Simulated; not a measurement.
## Screening in CaTiO3 (I4/mcm)

Aim: the electronic dielectric constant of CaTiO3 (I4/mcm) by perturbation theory, a sum over states and the RPA step of G0W0.

Calculated with an electronic-structure code; linear response on LDA, plane waves, PAW.

This is a report of a sequence of runs, with most program output left out.

## Step 1: The structure

Symmetry: I4/mcm, No. 140, tetragonal system. The conventional cell has a = 5.498 Å, b = 5.498 Å, c = 7.783 Å, α = 90.00°, β = 90.00°, γ = 90.00°. Ca has 12 O at 2.63 to 2.87 Å nearest. Ti has 6 O at 1.95 Å nearest. O has 2 Ti at 1.95 Å and 4 Ca at 2.75 Å nearest. Nearest to O lie 2 Ti at 1.95 Å and 4 Ca at 2.63 to 2.87 Å. Farther neighbours and most contacts between anions are not listed.

The cell and positions come from the Crystallography Open Database and are kept as given unless a step says otherwise. The default PAW set here is soft_2. Its files were made with PBE.

## Step 2: Response to a homogeneous field

ε∞ sets how strongly the crystal screens. Perturbation theory gives it with local fields and without a sum over empty bands.

This step: dielectric response by perturbation theory, LDA, plane waves, PAW.

input.yaml reads:

```yaml
crystal:
  lattice:
    - [-2.7492, 2.7492, 3.8914]
    - [2.7492, -2.7492, 3.8914]
    - [2.7492, 2.7492, -3.8914]
  atoms:
    - { symbol: Ca, position: [0.75, 0.25, 0.5] }
    - { symbol: Ca, position: [0.25, 0.75, 0.5] }
    - { symbol: Ti, position: [0.0, 0.0, 0.0] }
    - { symbol: Ti, position: [0.5, 0.5, 0.0] }
    - { symbol: O, position: [0.25, 0.25, 0.0] }
    - { symbol: O, position: [0.75, 0.75, 0.0] }
    - { symbol: O, position: [0.7284, 0.2284, 0.9568] }
    - { symbol: O, position: [0.2284, 0.2716, 0.5] }
    - { symbol: O, position: [0.2716, 0.7716, 0.0432] }
    - { symbol: O, position: [0.7716, 0.7284, 0.5] }
kpoints:
  mp_grid: { grid: [6, 6, 6] }
hamiltonian:
  xc: lda
scf:
  occupations: { method: fixed }
dielectric: {}
```

Started as:

```bash
$ dft run input.yaml --threads 3 --pin off --max-ram 64512MiB --backend cuda --events-out ev --progress --plain --runs-dir out --devices 1 --max-vram 24GiB  # rebuilt from the run's record
```

Elapsed: 36 s, on 1 × NVIDIA H100 80GB HBM3 (shared by 3 runs) with 3 threads of AMD EPYC 7R13 (Zen 3), shared host; peak memory 2.4 GiB.

This step gave:

- stated error of ε∞: 0.03

One over ε∞ averages 0.16, under the quarter of exact exchange in PBE0, which by this rule of thumb may open the gap too far.

High-frequency dielectric tensor:

```
6.39 0.00 0.00
0.00 6.39 0.00
0.00 0.00 6.44
```

Born effective charge (e), principal values of the symmetric part by kind of site:

```csv
atom,atoms with these values,low,middle,high,mean
Ca1,2,2.54,2.54,2.58,2.56
Ti3,2,7.25,7.25,7.33,7.28
O5,2,-5.84,-2.00,-2.00,-3.28
O7,4,-5.78,-2.04,-2.02,-3.28
```

In full for O7:

```
-3.90  1.88  0.00
 1.88 -3.90  0.00
 0.00  0.00 -2.04
```

## Step 3: Independent-particle spectrum

The independent-particle spectrum shows where the oscillator strength lies, before excitons and local fields.

This step: independent-particle optics on LDA, plane waves, PAW.

Changes to input.yaml since step 2:

```diff
@@ -22,2 +22,4 @@
   occupations: { method: fixed }
-dielectric: {}
+  n_extra_bands: 80
+output:
+  optics: { e_range: [0, 25], de: 0.1, sigma: 0.2 }
```

Elapsed: 24 s, on 1 × NVIDIA H100 80GB HBM3 (shared by 3 runs) with 3 threads; peak memory 2.4 GiB; 49 s of CPU time.

Numbers from this step:

- ε∞ without local fields (xx, yy, zz): 6.586, 6.586, 6.633
- electrons in the f-sum (xx, yy, zz): 50.69, 50.69, 50.77
- bands in the explicit sum (the static value is completed to all bands): 120

The sum gives ε∞ = 6.59 and 6.63 without local fields.

Independent particles, no local fields, Gaussian width 0.2 eV. The ε₂ by photon energy; read off at these points:

```csv
photon energy (eV),xx=yy,zz
1.0,0,0
2.0,0.0323,0.0763
3.0,4.09,4.14
4.0,7.98,7.99
4.3,9.86,10.2
5.0,4.53,4.29
6.0,4.34,4.67
6.8,6.60,6.60
7.0,6.55,6.36
8.0,4.91,5.09
9.0,2.62,2.53
10.0,3.09,3.12
11.0,1.21,1.26
12.0,0.836,0.910
13.0,1.40,1.32
14.0,0.543,0.508
15.0,0.700,0.598
16.0,1.50,1.44
17.0,1.24,1.15
18.0,1.31,1.39
19.0,1.56,1.58
19.7,2.40,2.38
20.0,2.05,1.92
21.0,1.07,0.947
22.0,0.818,1.000
23.0,0.789,0.761
24.0,0.813,0.783
25.0,0.712,0.729
```

The loss function has structure finer than the step of the table below, so its rows give means over 1 eV, whole bins alone (the curve runs from 0 to 25 eV). Peaks (eV: height): xx=yy 11.6: 1.20, 13.3: 1.09, 21.3: 1.04; zz 11.7: 1.11, 13.3: 1.18, 21.1: 0.951.

Independent particles, no local fields, Gaussian width 0.2 eV. The loss function by photon energy; means over each step:

```csv
photon energy (eV),xx=yy,zz
1,0,0
2,0.00298,0.00348
3,0.0384,0.0382
4,0.0711,0.0704
5,0.160,0.159
6,0.143,0.139
7,0.150,0.151
8,0.207,0.198
9,0.346,0.353
10,0.328,0.324
11,0.741,0.687
12,0.981,0.972
13,0.749,0.828
14,0.563,0.605
15,0.275,0.258
16,0.336,0.342
17,0.429,0.410
18,0.346,0.355
19,0.361,0.372
20,0.501,0.533
21,0.885,0.859
22,0.677,0.646
23,0.518,0.566
24,0.474,0.443
```

## Step 4: RPA screening from the G0W0 run

Now the one-shot GW correction: screening in the RPA, then the self-energy of the levels asked for.

This step: G0W0 on LDA, plane waves, PAW.

Changes to input.yaml since step 3:

```diff
@@ -17,3 +17,3 @@
 kpoints:
-  mp_grid: { grid: [6, 6, 6] }
+  mp_grid: { grid: [4, 4, 4] }
 hamiltonian:
@@ -22,4 +22,7 @@
   occupations: { method: fixed }
-  n_extra_bands: 80
-output:
-  optics: { e_range: [0, 25], de: 0.1, sigma: 0.2 }
+gw:
+  n_empty_bands: 755
+  ecut_chi: 200.0
+  qp_bands: [v3, c3]
+  qp_kpoints: band_edges
+  screening: { model: contour_deformation }
```

Wall time 28 s (1 × NVIDIA H100 80GB HBM3 (shared by 3 runs) with 3 threads); peak memory 2.7 GiB; 53 s of CPU time.

Numbers from this step:

- bands summed: 795
- RPA ε∞ on this mesh (eigenvalues): 6.391, 6.391, 6.426
- plane waves in the screening matrix: 749
- G0W0 gap on the mesh: 3.604 eV
- k of the valence top: 0, 0, 0
- k of the conduction bottom: 0, 0, 0
- starting gap on the mesh: 1.860 eV
- least direct G0W0 gap on the computed points: 3.604 eV

The gap on the mesh goes from 1.86 eV to 3.60 eV, a correction of +1.74 eV. Between the two edge states, bare exchange in place of the xc potential would open the gap by 12.63 eV, and correlation takes back 10.89 eV.

Mean over the mesh in bins of 0.25 1/Å. Static inverse dielectric function, diagonal against length of q+G:

```csv
length of q+G (Å⁻¹),"static inverse dielectric function, diagonal"
0.35,0.191
0.52,0.224
0.70,0.266
0.96,0.332
1.25,0.409
1.50,0.477
1.77,0.544
2.02,0.603
2.26,0.651
2.50,0.695
2.74,0.734
2.99,0.769
3.25,0.800
3.50,0.824
3.75,0.845
4.00,0.863
4.26,0.879
4.51,0.894
4.75,0.906
4.99,0.917
5.25,0.927
5.50,0.937
5.75,0.945
6.00,0.953
6.26,0.959
6.51,0.965
6.75,0.970
6.99,0.975
7.18,0.978
```

## Step 5: The values together

Times are wall times on 1 × NVIDIA H100 80GB HBM3 (shared by 3 runs) with 3 threads of AMD EPYC 7R13 (Zen 3), shared host, good to a factor of about two.

```csv
method,mesh,"ε∞, low",middle,high,mean,time
perturbation theory (local fields and xc kernel),6×6×6 (response on 216 points),6.39,6.39,6.44,6.41,36 s
sum over states (no local fields),6×6×6,6.59,6.59,6.63,6.60,24 s
"RPA with local fields, on the GW mesh",4×4×4,6.39,6.39,6.43,6.40,28 s
```

## Step 6: Outcome

| Property | Result |
| --- | --- |
| perturbation theory (local fields and xc kernel) | 6.39, 6.39, 6.44 |
| sum over states (no local fields) | 6.59, 6.59, 6.63 |
| RPA with local fields, on the GW mesh | 6.39, 6.39, 6.43 |

Mean Born effective charge: Ca1 2.56, Ti3 7.28, O5 -3.28, O7 -3.28 e. The most distinct maxima of the ε₂ (xx=yy) lie at 4.3, 6.9 and 19.7 eV, the highest at 4.3 eV. Distinct peaks of the loss function (xx=yy) stand at 11.6, 13.3 and 21.3 eV; the one at 11.6 eV is strongest. The sum without local fields gives 6.60 in the mean against 6.41 by perturbation theory; local fields lower ε∞ and the xc kernel gives part of it back, though the sum also carries the error of its own mesh. The RPA values on the 4×4×4 mesh average 1.00 times those of perturbation theory (means 6.40 and 6.41). Without the xc kernel RPA should lie a little lower; here the means agree. LDA usually puts the gap too low, which tends to raise ε∞. Ions are clamped, so the lattice part of the static constant is not in these numbers.

[Paths, hosts, dates, memory and timing lines, banners, echoed tables and standing remarks are left out of the program output.]

[Logs are printed without paths, hosts, clocks, repeated set-up lines and the standing remarks that a program may print on its own settings, such as how far it seeks lower states.]

[Runs of the session that timed out or met a known fault of the program may be left out.]

[Cells called generated may have been cut or substituted from an entry of the Crystallography Open Database or the Materials Project.]

[Hosts, paths, dates, database ids (printed as entryN), source tags and the programs' standing remarks are cut or masked in the printed files.]
